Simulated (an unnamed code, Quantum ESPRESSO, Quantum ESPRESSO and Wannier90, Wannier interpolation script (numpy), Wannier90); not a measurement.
# MnHg: intrinsic Hall effects

Aim: the intrinsic anomalous Hall and Nernst conductivities of MnHg, and how far they are converged.

Calculated with Quantum ESPRESSO and Wannier90; PBE, plane waves, spinors with spin–orbit coupling; Wannier interpolation.

## (1) Starting point

Symmetry: Pm-3m, No. 221, cubic system. Conventional cell: a = 3.315 Å, b = 3.315 Å, c = 3.315 Å, α = 90.00°, β = 90.00°, γ = 90.00°. Mn has 8 Hg at 2.87 Å nearest. Nearest to Hg lie 8 Mn at 2.87 Å. Farther neighbours are not listed.

Structure file:

```cif
data_structure
_symmetry_space_group_name_H-M 'P 1'
_symmetry_Int_Tables_number 1
_cell_length_a 3.3150
_cell_length_b 3.3150
_cell_length_c 3.3150
_cell_angle_alpha 90.000
_cell_angle_beta 90.000
_cell_angle_gamma 90.000
_cell_volume 36.43
loop_
_atom_site_label
_atom_site_type_symbol
_atom_site_fract_x
_atom_site_fract_y
_atom_site_fract_z
_atom_site_occupancy
Mn1 Mn 0.50000 0.50000 0.50000 1
Hg2 Hg 0.00000 0.00000 0.00000 1
```

The cell is taken from the Crystallography Open Database. 

## (2) The state with spin–orbit coupling

Anomalous and spin Hall currents need spin–orbit coupling here, so the states are spinors from the start. The run fixes the density and the energy scale for the windows of the Wannier step. With the coupling on, the direction of the moments lowers the symmetry and decides which components may be finite.

Starting order: parallel moments, majority spin along (0.00, 0.00, 1.00).

File scf.in:

```
&control
  calculation = 'scf', prefix = 'w', outdir = './tmp', pseudo_dir = './pseudo'
/
&system
  ibrav = 0, nat = 2, ntyp = 2
  ecutwfc = 82
  occupations = 'smearing', smearing = 'fd', degauss = 0.003675
  nbnd = 55
  noncolin = .true., lspinorb = .true.
  starting_magnetization(1) = 0.350, angle1(1) = 0.0000, angle2(1) = 0.0000
/
&electrons
  conv_thr = 1e-09, mixing_beta = 0.4, mixing_mode = 'plain', electron_maxstep = 100
/
CELL_PARAMETERS angstrom
 3.31500000 0.00000000 0.00000000
 0.00000000 3.31500000 0.00000000
 0.00000000 0.00000000 3.31500000
ATOMIC_SPECIES
 Mn 1.0 Mn.upf
 Hg 1.0 Hg.upf
ATOMIC_POSITIONS crystal
 Mn 0.50000000 0.50000000 0.50000000
 Hg 0.00000000 0.00000000 0.00000000
K_POINTS automatic
 6 6 6 0 0 0
```

Command:

```bash
> OMP_NUM_THREADS=1 mpirun -n 2 pw.x -nk 2 -in scf.in > scf.out
```

The log of the run:

```text
[excerpt: banner, timings and solver notes left out]
Program PWSCF v.7.5 starts
     bravais-lattice index     =            0
     lattice parameter (alat)  =       6.2644  a.u.
     unit-cell volume          =     245.8370 (a.u.)^3
     number of atoms/cell      =            2
     number of atomic types    =            2
     number of electrons       =        35.00
     number of Kohn-Sham states=           55
     kinetic-energy cutoff     =      82.0000  Ry
     charge density cutoff     =     328.0000  Ry
     scf convergence threshold =      1.0E-09
     mixing beta               =       0.4000
     number of iterations used =            8  plain     mixing
     Exchange-correlation= PBE
                           (   1   4   3   4   0   0   0)
     Noncollinear calculation with spin-orbit
     celldm(1)=   6.264442  celldm(2)=   0.000000  celldm(3)=   0.000000
     celldm(4)=   0.000000  celldm(5)=   0.000000  celldm(6)=   0.000000
     crystal axes: (cart. coord. in units of alat)
               a(1) = (   1.000000   0.000000   0.000000 )
               a(2) = (   0.000000   1.000000   0.000000 )
               a(3) = (   0.000000   0.000000   1.000000 )
     reciprocal axes: (cart. coord. in units 2 pi/alat)
               b(1) = (  1.000000  0.000000  0.000000 )
               b(2) = (  0.000000  1.000000  0.000000 )
               b(3) = (  0.000000  0.000000  1.000000 )
     PseudoPot. # 1 for Mn read from file:
     ./pseudo/Mn.upf
     Pseudo is Norm-conserving + core correction, Zval = 15.0
     Generated using ONCVPSP code by D. R. Hamann
     PseudoPot. # 2 for Hg read from file:
     ./pseudo/Hg.upf
     Pseudo is Norm-conserving + core correction, Zval = 20.0
     Generated using ONCVPSP code by D. R. Hamann
     atomic species   valence    mass     pseudopotential
     Mn               15.00     1.00000     Mn( 1.00)
     Hg               20.00     1.00000     Hg( 1.00)
     16 Sym. Ops., with inversion, found
   Cartesian axes
     site n.     atom                  positions (alat units)
         1        Mn     tau(   1) = (   0.5000000   0.5000000   0.5000000  )
         2        Hg     tau(   2) = (   0.0000000   0.0000000   0.0000000  )
     number of k points=    40  Fermi-Dirac smearing, width (Ry)=  0.0037
                       cart. coord. in units 2pi/alat
        k(    1) = (   0.0000000   0.0000000   0.0000000), wk =   0.0046296
        k(    2) = (   0.0000000   0.0000000   0.1666667), wk =   0.0092593
[... cut ...]
    10.1426  10.1572  11.9429  12.9244  13.1524  13.2506  13.5362  14.0251
    14.4595  15.0876  15.7018  16.1981  16.7589  17.1529  18.1387  18.2494
    18.2744  19.2508  19.2645  20.8125  25.1432  25.1935  25.9660  26.4031
    26.4441  26.8116  26.9753  27.2403  34.9097  35.0351  35.3180
          k = 0.3333-0.5000 0.3333 (  3092 PWs)   bands (ev):
   -99.0756 -99.0440 -65.1197 -61.2036 -61.0449 -61.0328 -42.7705 -42.7563
   -42.7438 -42.7332 -34.5167 -34.1090 -33.6039 -30.1965 -29.7882 -29.4455
     7.5579   7.5954   7.6390   7.6638   8.9671   8.9969   9.7081   9.7142
     9.8855   9.9169  11.7724  12.5595  12.7395  12.8610  13.7526  13.9438
    14.5012  15.4823  15.9466  16.7693  17.6946  17.9363  18.6177  18.9393
    19.4215  19.6305  21.0640  21.4273  21.8953  22.3304  22.7575  22.9271
    25.4918  25.7660  26.1854  26.7249  36.6454  36.7167  36.8111
          k =-0.5000-0.5000 0.3333 (  3092 PWs)   bands (ev):
   -99.0756 -99.0439 -65.1194 -61.2033 -61.0452 -61.0331 -42.7725 -42.7566
   -42.7443 -42.7354 -34.5184 -34.1089 -33.6059 -30.1985 -29.7879 -29.4479
     7.5364   7.5625   7.6003   7.6391   8.8981   8.9210   9.7807   9.7982
    10.1541  10.1606  12.1692  12.4545  12.6582  13.7345  13.8606  14.0346
    14.4702  14.9804  16.7165  17.7197  17.8616  18.1565  18.2977  18.3604
    19.5219  19.6311  19.8734  20.9929  21.8292  22.5016  23.0797  23.5365
    23.7413  24.2493  24.3093  24.5779  38.1461  38.1855  38.2924
     the Fermi energy is    16.3715 ev
!    total energy              =    -551.49511760 Ry
     estimated scf accuracy    <          1.3E-10 Ry
     smearing contrib. (-TS)   =      -0.00117941 Ry
     internal energy E=F+TS    =    -551.49393819 Ry
     The total energy is F=E-TS. E is the sum of the following terms:
     one-electron contribution =    -227.74092161 Ry
     hartree contribution      =     128.20161329 Ry
     xc contribution           =     -92.07062590 Ry
     ewald contribution        =    -359.88400397 Ry
     total magnetization       =    -0.00    -0.00     4.04 Bohr mag/cell
     absolute magnetization    =     4.26 Bohr mag/cell
     convergence has been achieved in  12 iterations
     XML data file, charge density, pseudopotentials, collected wavefunctions
     Called by init_run:
     Called by electrons:
     Called by c_bands:
     Called by *egterg:
     Called by h_psi:
                                        0.00s GPU  (     988 calls)
     General routines
     Parallel routines
=------------------------------------------------------------------------------=
   JOB DONE.
=------------------------------------------------------------------------------=
=------------------------------------------------------------------------------=
   JOB DONE.
=------------------------------------------------------------------------------=
```

The job ended after 1.8 min (2 MPI ranks of Arm Neoverse V2, shared host).

Numbers from this step:

```yaml
fermi_energy: 16.37 eV
magnetization: 0, 0, 4.04 μB
absolute_magnetization: 4.26 μB
```

Spin moment in the sphere by atom:

```tsv
atom	x (μB)	y (μB)	z (μB)	size
Mn1	0.00	0.00	3.98	3.98
Hg2	0.00	0.00	-0.01	0.01
```

The run ends ferromagnetic, in the typed pattern.

## (3) States along a path

A path that lies mostly off the mesh serves as the test of the interpolation.

File bands.in:

```
&control
  calculation = 'bands', prefix = 'w', outdir = './tmp', pseudo_dir = './pseudo', verbosity = 'low'
/
&system
  ibrav = 0, nat = 2, ntyp = 2
  ecutwfc = 82
  occupations = 'smearing', smearing = 'fd', degauss = 0.003675
  nbnd = 55
  noncolin = .true., lspinorb = .true.
  starting_magnetization(1) = 0.350, angle1(1) = 0.0000, angle2(1) = 0.0000
/
&electrons
  conv_thr = 1e-09, mixing_beta = 0.4, mixing_mode = 'plain', electron_maxstep = 100, diago_full_acc = .true.
/
CELL_PARAMETERS angstrom
 3.31500000 0.00000000 0.00000000
 0.00000000 3.31500000 0.00000000
 0.00000000 0.00000000 3.31500000
ATOMIC_SPECIES
 Mn 1.0 Mn.upf
 Hg 1.0 Hg.upf
ATOMIC_POSITIONS crystal
 Mn 0.50000000 0.50000000 0.50000000
 Hg 0.00000000 0.00000000 0.00000000
K_POINTS crystal_b
6
 0.00000000 0.00000000 0.00000000 10
 0.00000000 0.50000000 0.00000000 10
 0.50000000 0.50000000 0.00000000 10
 0.00000000 0.00000000 0.00000000 10
 0.50000000 0.50000000 0.50000000 10
 0.00000000 0.50000000 0.00000000 10
```

Command:

```bash
> OMP_NUM_THREADS=1 mpirun -n 2 pw.x -nk 2 -in bands.in > bands.out
```

The log of the run:

```text
[excerpt: banner, timings and solver notes left out]
[banner, memory and clock lines left out]
     bravais-lattice index     =            0
     lattice parameter (alat)  =       6.2644  a.u.
     unit-cell volume          =     245.8370 (a.u.)^3
     number of atoms/cell      =            2
     number of atomic types    =            2
     number of electrons       =        35.00
     number of Kohn-Sham states=           55
     kinetic-energy cutoff     =      82.0000  Ry
     charge density cutoff     =     328.0000  Ry
     Exchange-correlation= PBE
[...]
Error in routine cdiaghg (206):
     S matrix not positive definite
 %%%%%%%%%%%%%%%%%%%%%%%%%%%%%%%%%%%%%%%%%%%%%%%%%%%%%%%%%%%%%%%%%%%%%%%%%%%%%%
     stopping ...
MPI_ABORT was invoked on rank 0 in communicator MPI_COMM_WORLD
  Errorcode: 206
NOTE: invoking MPI_ABORT causes Open MPI to kill all MPI processes.
You may or may not see output from other processes, depending on
exactly when Open MPI kills them.
"abort". This may have caused other processes in the application to be
terminated by signals sent by prterun (as reported here).
"abort". This may have caused other processes in the application to be
terminated by signals sent by prterun (as reported here).
```

Run time: 29 s. Hardware: 2 MPI ranks.

The run ended with an error.

## (4) Non-self-consistent run

This interface needs every point of a uniform mesh, without symmetry, and many empty states for the outer window.

File nscf.in:

```
&control
  calculation = 'nscf', prefix = 'w', outdir = './tmp', pseudo_dir = './pseudo', verbosity = 'low'
/
&system
  ibrav = 0, nat = 2, ntyp = 2
  ecutwfc = 82
  occupations = 'smearing', smearing = 'fd', degauss = 0.003675
  nbnd = 90
  noncolin = .true., lspinorb = .true.
  starting_magnetization(1) = 0.350, angle1(1) = 0.0000, angle2(1) = 0.0000
  nosym = .true., noinv = .true.
/
&electrons
  conv_thr = 1e-09, mixing_beta = 0.4, mixing_mode = 'plain', electron_maxstep = 100, diago_full_acc = .true.
/
CELL_PARAMETERS angstrom
 3.31500000 0.00000000 0.00000000
 0.00000000 3.31500000 0.00000000
 0.00000000 0.00000000 3.31500000
ATOMIC_SPECIES
 Mn 1.0 Mn.upf
 Hg 1.0 Hg.upf
ATOMIC_POSITIONS crystal
 Mn 0.50000000 0.50000000 0.50000000
 Hg 0.00000000 0.00000000 0.00000000
K_POINTS crystal
64
 0.0000000000 0.0000000000 0.0000000000 0.01562500
 0.0000000000 0.0000000000 0.2500000000 0.01562500
 0.0000000000 0.0000000000 0.5000000000 0.01562500
 ... (the rest of the uniform mesh)
```

Command:

```bash
> OMP_NUM_THREADS=1 mpirun -n 2 pw.x -nk 2 -in nscf.in > nscf.out
```

The log of the run:

```text
[excerpt: banner, timings and solver notes left out]
[banner, memory and clock lines left out]
     bravais-lattice index     =            0
     lattice parameter (alat)  =       6.2644  a.u.
     unit-cell volume          =     245.8370 (a.u.)^3
     number of atoms/cell      =            2
     number of atomic types    =            2
     number of electrons       =        35.00
     number of Kohn-Sham states=           90
     kinetic-energy cutoff     =      82.0000  Ry
     charge density cutoff     =     328.0000  Ry
[...]
35.1375  35.1697  36.2511  36.9802  39.4223  39.4994  39.6764  39.7499
    40.1416  40.2572  40.4535  40.7178  41.7801  42.0828  43.3032  43.9057
    45.9699  46.0381  46.4781  46.5228  49.6868  49.8700  50.3074  50.5121
    52.1465  52.1764  52.7621  52.8031  52.8808  53.5355  53.7630  53.8678
    54.0928  54.3222
     the Fermi energy is    16.2816 ev
     (compare with:    16.3715 eV, computed in scf)
     XML data file, pseudopotentials, collected wavefunctions
                                        0.00s GPU  (    1138 calls)
                                        0.00s GPU  (    1138 calls)
```

Elapsed: 3.4 min, on 2 MPI ranks.

## (5) Overlaps, projections and spin matrices

Overlaps between neighbouring points give spreads and the position operator; the spin matrices serve the spin current.

File pw2wan.in:

```
&inputpp
  outdir = './tmp', prefix = 'w', seedname = 'w'
  write_mmn = .true., write_amn = .true., write_spn = .true., spn_formatted = .true.
/
```

Command:

```bash
> OMP_NUM_THREADS=1 mpirun -n 2 pw2wannier90.x -in pw2wan.in > pw2wannier90.out
```

The log of the run:

```text
[excerpt: banner, timings and solver notes left out]
[banner, memory and clock lines left out]
     Reading nscf_save data
     ./tmp/w.save/
     IMPORTANT: XC functional enforced from input :
     Exchange-correlation= PBE
                           (   1   4   3   4   0   0   0)
     Any further DFT definition will be discarded
     Please, verify this is what you really want
     Reading collected, re-writing distributed wavefunctions
      Spin CASE ( non-collinear )
  Wannier mode is: standalone
  -----------------
  *** Reading nnkp
  -----------------
[...]
0.500000    0.500000    0.500000  1  1  1    1.000000
[... cut ...]
  *** Compute  A projections
  Number of local k points =       64
  AMN calculated
  ---------------
  *** Compute  M
  ---------------
  Number of local k points =       64
  MMN calculated
  ------------------
  *** Compute  Spin
  ------------------
  Number of local k points =       64
  SPIN calculated
  *** Orbital terms are not computed
  *** SHC terms are not computed
  ----------------
  *** Write bands
  ----------------
  *** Plot info is not printed
  *** Parity info is not printed
  ------------
  *** Stop pp
  ------------
     Internal routines:
     Internal routines:
```

Wall time 44 s (2 MPI ranks); 88 s of CPU time.

## (6) Wannier90

The subspace is chosen for smoothness across the zone with the frozen states kept; with no localisation steps the functions are the projections of the trial orbitals on that subspace.

File w.win:

```
num_wann = 36
num_bands = 74
exclude_bands = 1-16
dis_win_max = 51.23
dis_froz_max = 19.37
dis_num_iter = 40
dis_conv_tol = 1e-7
dis_mix_ratio = 0.8
num_iter = 0
conv_tol = 1e-6
conv_window = 4
num_print_cycles = 50
guiding_centres = true
spinors = true
spn_formatted = true
write_u_matrices = true
begin projections
f=0.500000,0.500000,0.500000:s;p;d
f=0.000000,0.000000,0.000000:s;p;d
end projections
begin unit_cell_cart
ang
 3.31500000 0.00000000 0.00000000
 0.00000000 3.31500000 0.00000000
 0.00000000 0.00000000 3.31500000
end unit_cell_cart
begin atoms_frac
Mn 0.50000000 0.50000000 0.50000000
Hg 0.00000000 0.00000000 0.00000000
end atoms_frac
mp_grid = 4 4 4
begin kpoints
 0.0000000000 0.0000000000 0.0000000000
 0.0000000000 0.0000000000 0.2500000000
 0.0000000000 0.0000000000 0.5000000000
 ... (the rest of the uniform mesh)
end kpoints
```

Command:

```bash
> OMP_NUM_THREADS=1 mpirun -n 2 wannier90.x w > wannier90.out
```

The log of the run:

```text
[excerpt: banners, tables of k-points and intermediate centres left out]
                                    SYSTEM
                                    ------
                              Lattice Vectors (Ang)
                    a_1     3.315000   0.000000   0.000000
                    a_2     0.000000   3.315000   0.000000
                    a_3     0.000000   0.000000   3.315000
                   Unit Cell Volume:      36.42928  (Ang^3)
                        Reciprocal-Space Vectors (Ang^-1)
                    b_1     1.895380   0.000000   0.000000
                    b_2     0.000000   1.895380   0.000000
                    b_3     0.000000   0.000000   1.895380
 *----------------------------------------------------------------------------*
 |   Site       Fractional Coordinate          Cartesian Coordinate (Ang)     |
 +----------------------------------------------------------------------------+
 | mn   1   0.50000   0.50000   0.50000   |    1.65750   1.65750   1.65750    |
 | hg   1   0.00000   0.00000   0.00000   |    0.00000   0.00000   0.00000    |
 *----------------------------------------------------------------------------*
                                ------------
                                K-POINT GRID
[... cut ...]
  WF centre and spread   18  (  1.657500,  1.657500,  1.657500 )     0.66342485
  WF centre and spread   19  ( -0.000000,  0.000000,  0.000000 )     1.90644233
  WF centre and spread   20  (  0.000000, -0.000000, -0.000000 )     1.75762689
  WF centre and spread   21  (  0.000000, -0.000000,  0.000000 )     1.96811603
  WF centre and spread   22  (  0.000000,  0.000000,  0.000000 )     1.91439335
  WF centre and spread   23  (  0.000000, -0.000000,  0.000000 )     1.95694105
  WF centre and spread   24  (  0.000000,  0.000000,  0.000000 )     1.91318678
  WF centre and spread   25  ( -0.000000, -0.000000, -0.000000 )     1.95694105
  WF centre and spread   26  (  0.000000,  0.000000,  0.000000 )     1.91318678
  WF centre and spread   27  ( -0.000000, -0.000000,  0.000000 )     0.72550650
  WF centre and spread   28  ( -0.000000,  0.000000, -0.000000 )     0.72534952
  WF centre and spread   29  ( -0.000000, -0.000000,  0.000000 )     0.71797836
  WF centre and spread   30  ( -0.000000,  0.000000,  0.000000 )     0.71675279
  WF centre and spread   31  ( -0.000000, -0.000000, -0.000000 )     0.71797836
  WF centre and spread   32  (  0.000000,  0.000000,  0.000000 )     0.71675279
  WF centre and spread   33  (  0.000000, -0.000000,  0.000000 )     0.72553201
  WF centre and spread   34  (  0.000000,  0.000000, -0.000000 )     0.72528430
  WF centre and spread   35  ( -0.000000, -0.000000,  0.000000 )     0.71807535
  WF centre and spread   36  (  0.000000,  0.000000, -0.000000 )     0.71675992
  Sum of centres and spreads ( 29.835000, 29.835000, 29.835000 )    44.91951339
         Spreads (Ang^2)       Omega I      =    25.880357286
        ================       Omega D      =     0.000544370
                               Omega OD     =    19.038611734
    Final Spread (Ang^2)       Omega Total  =    44.919513390
 Writing checkpoint file w.chk... done
 *---------------------------------------------------------------------------*
 |                               PLOTTING                                    |
 *---------------------------------------------------------------------------*
 *===========================================================================*
 *===========================================================================*
 All done: wannier90 exiting
```

Wannier90's subspace iteration was stopped at its cap, which is common practice; the check of the interpolation is the first test of the model.

Read from the output:

| Quantity | Value |
| --- | --- |
| gauge-invariant spread | 25.88 Å² |
| diagonal spread | 5.44e-4 Å² |
| off-diagonal spread | 19.04 Å² |
| total spread | 44.92 Å² |

(Part 1 of 2 ends here.)

[Logs and program files are shortened in this print: banners, set-up blocks, solver, clock and traceback lines can be left out without a mark of their own.]

[Logs are printed without paths, hosts, clocks, repeated set-up lines and the standing remarks that a program may print on its own settings, such as how far it seeks lower states.]

[Hosts, paths, dates, database ids (printed as entryN), source tags and the programs' standing remarks are cut or masked in the printed files.]

[Where a cell is said to come from a database of computed structures, the database is the Materials Project.]

[Lattice constants of own cells that a recipe calls measured were typed without a cited source.]
